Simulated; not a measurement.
## Aqueous NH4+ and F-, 4.6 mol of salt per kg of water at 300 K (84 atoms): a reference run and its variants

Density of this cell: 1.08 g/cm³. The cell holds 84 atoms: 2 N, 56 H, 24 O and 2 F. Cell: a = 9.206 Å, b = 9.206 Å, c = 9.206 Å, α = 90.0°, β = 90.0°, γ = 90.0°. 24 H2O, 2 NH4+, 2 F- placed at random, at 1.08 g/cm³; overlaps pushed apart, then 10 ps at 420 K with Joung-Cheatham ions (J. Phys. Chem. B 112, 9020 (2008)); MMFF94 bonds, angles, torsions, charges and radii (Halgren, J. Comput. Chem. 17, 490 (1996)) in harmonic and 12-6 forms; SPC/E water (Berendsen, Grigera and Straatsma, J. Phys. Chem. 91, 6269 (1987)). Snapshot after 20 ps at 300 K and fixed volume.

Geometry: as built.

Reference run: Kohn-Sham DFT, PBE+D3(BJ), PAW (set soft_2), plane waves, cutoff 420 eV, Γ point, gaussian smearing of 0.025 eV.

```
r.m.s. force component                           : 0.598 eV/Å
pressure                                         : -1.651 GPa
gap (highest filled to lowest empty level) : 3.581 eV
SCF cycles                                       : 9
time                                             : 5.9 s on 4 threads of Arm Neoverse V2, shared host
```

Variants, in no order:
A. functional RPBE+D3(BJ)
B. norm-conserving potentials (1320 eV)
C. functional r2SCAN+D3(BJ) (500 eV)
D. dispersion off
E. cutoff 200 eV

**Question.** Rank the variants by how far their forces lie from the reference's, least first.

D, B, A, C, E.

| variant | Δ force, r.m.s. (meV/Å) | share of r.m.s. force (%) |
| --- | --- | --- |
| D. dispersion off | 2.56 | 0.427 |
| B. norm-conserving potentials (1320 eV) | 23.4 | 3.91 |
| A. functional RPBE+D3(BJ) | 58.8 | 9.83 |
| C. functional r2SCAN+D3(BJ) (500 eV) | 255 | 42.6 |
| E. cutoff 200 eV | 552 | 92.3 |

[Logs are printed without paths, hosts, clocks, repeated set-up lines and the standing remarks that a program may print on its own settings, such as how far it seeks lower states.]

[Hosts, paths, dates, database ids (printed as entryN), source tags and the programs' standing remarks are cut or masked in the printed files.]

[The MMFF94 radii named for the starting cell were scaled by 0.96; in molecules described by MMFF94, hydrogen bound to N, O or S took a small fixed 12-6 site in their place.]
